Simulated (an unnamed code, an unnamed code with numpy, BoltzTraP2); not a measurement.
Records of electronic-structure calculations.

```
! title: CuI: polar coupling, polarons and model mobilities
! method: DFT LDA, scalar-relativistic, plane waves, PAW
! program: the unnamed code and the unnamed code with numpy post-processing
! settings of one run: cutoff 420 eV, 9×9×4 k-mesh, fixed occupations
! cost: 3 runs, 4 min in all on 2 threads of Intel Xeon Platinum 8488C (Sapphire Rapids), shared host (the runs of this entry)
! notes: The continuum model cannot tell whether a carrier traps itself on a few atoms, as holes do in many halides and oxides. Two models stand side by side: the polaron model dresses the carrier and counts polar modes alone, while the relaxation-time model keeps the bare mass and adds acoustic and impurity scattering, so their mobilities need not agree. Hellwarth’s formula also reads low where kT is well under the phonon energy, by about 3kT/2ħω. These are closed-form models on parabolic, isotropic bands, good for trends. They leave out intervalley, optical deformation and piezoelectric scattering, so where polar coupling is weak the mobilities can be several times too high, for holes up to ten times. [rest of the remark cut]
! electron polaron: α = 0.395, binding 6.82 meV, Hellwarth mobility (polar modes) 512 cm²/Vs at 300 K
! hole polaron: α = 1.23, binding 21.6 meV, Hellwarth mobility (polar modes) 15.2 cm²/Vs at 300 K
! electron mobility, model, 300 K, 1e17 cm⁻³: 475 cm²/Vs
! hole mobility, model, 300 K, 1e17 cm⁻³: 14.9 cm²/Vs
! electron hydrogenic level: 40.7 meV, effective-mass donor or acceptor, conductivity mass and static constant
! electron bohr radius: 22 Å
! Fröhlich estimate of the gap shift: -27.9 meV, zero-point, weak-coupling estimate
CELL_PARAMETERS angstrom
4.00714 0.00000 0.00000
-2.00357 3.47028 0.00000
0.00000 0.00000 7.01473
ATOMIC_POSITIONS crystal
Cu 0.66667 0.33333 0.59418
Cu 0.33333 0.66667 0.40582
I 0.33333 0.66667 0.76744
I 0.66667 0.33333 0.23256
```

[Launcher and loader lines and one remark on files are left out of these logs.]

[Logs are printed without paths, hosts, clocks, repeated set-up lines and the standing remarks that a program may print on its own settings, such as how far it seeks lower states.]

[Hosts, paths, dates, database ids (printed as entryN), source tags and the programs' standing remarks are cut or masked in the printed files.]
